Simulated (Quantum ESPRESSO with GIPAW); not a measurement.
# From a shielding tensor to span, skew and asymmetry: 45Sc in ScF3

A GIPAW calculation (PBEsol, plane-wave PAW, Quantum ESPRESSO with GIPAW in a patched development version; no macroscopic shape term) gives this shielding tensor, in ppm and Cartesian axes, for one Sc site of ScF3 (atom 1; ScF6; site symmetry -3):

```
    813.76       13.53        0.00
    -13.53      813.76        0.00
      0.00        0.00      832.14
```

The cell is the R-3c form of a database entry, atoms relaxed, static and at 0 K.

**Task.** Find the isotropic shielding, the principal values, span and skew, and the reduced anisotropy and asymmetry.

1. The isotropic value is a third of the trace: (813.76 + 813.76 + 832.14) / 3 = 819.9 ppm.

2. Line positions depend to first order on the symmetric part alone, (σ + σᵀ)/2. The antisymmetric part, at most 13.5 ppm here, drops out. Less the isotropic value, the symmetric part is

```
     -6.13        0.00        0.00
      0.00       -6.13        0.00
      0.00        0.00       12.25
```

3. For this traceless matrix D, let p = tr(D²)/6 = 37.54 and q = det(D)/2 = 230.0. With φ = arccos(q / p^(3/2)) / 3 = 0.00°, the eigenvalues are 2√p cos(φ + 120°·m): 12.3, -6.1 and -6.1. So σ11 = 813.8, σ22 = 813.8 and σ33 = 832.1 ppm.

4. Span Ω = σ33 − σ11 = 18.4 ppm. Skew κ = 3(σ_iso − σ22)/Ω = 1.00.

5. In the Haeberlen order, zz is the value farthest from σ_iso (832.1), yy the nearest (813.8). The reduced anisotropy is σ_zz − σ_iso = 12.3 ppm and η = (σ_yy − σ_xx)/(σ_zz − σ_iso) = 0.00. η = 0 and κ = ±1 follow from the axis through the site.

6. From the shielding alone, a static powder pattern of a rigid site is 18.4 ppm wide, with its peak 18.4 ppm from the most shielded edge; the quadrupolar coupling of this nucleus reshapes it and can swamp it.

Measured cost of this study's runs, whether or not they are used above (PBEsol, ScF3, 8 atoms, k-mesh 3×3×3, cutoff 60 Ry), all on 4 MPI ranks of Arm Neoverse V2, shared host:

| program | run | wall time |
| --- | --- | --- |
| Quantum ESPRESSO's pw.x | SCF | 45 s |
| Quantum ESPRESSO's gipaw.x | NMR shieldings | 4.1 min |

Each time is that of one step. Some steps read the files of earlier runs, which need not all be listed here.

[Banner, clock, file and message-heading lines were taken out of the pw.x and gipaw.x logs.]

[Logs are printed without paths, hosts, clocks, repeated set-up lines and the standing remarks that a program may print on its own settings, such as how far it seeks lower states.]

[Hosts, paths, dates, database ids (printed as entryN), source tags and the programs' standing remarks are cut or masked in the printed files.]

[This study's Quantum ESPRESSO runs used a patched development version (8.0dev).]
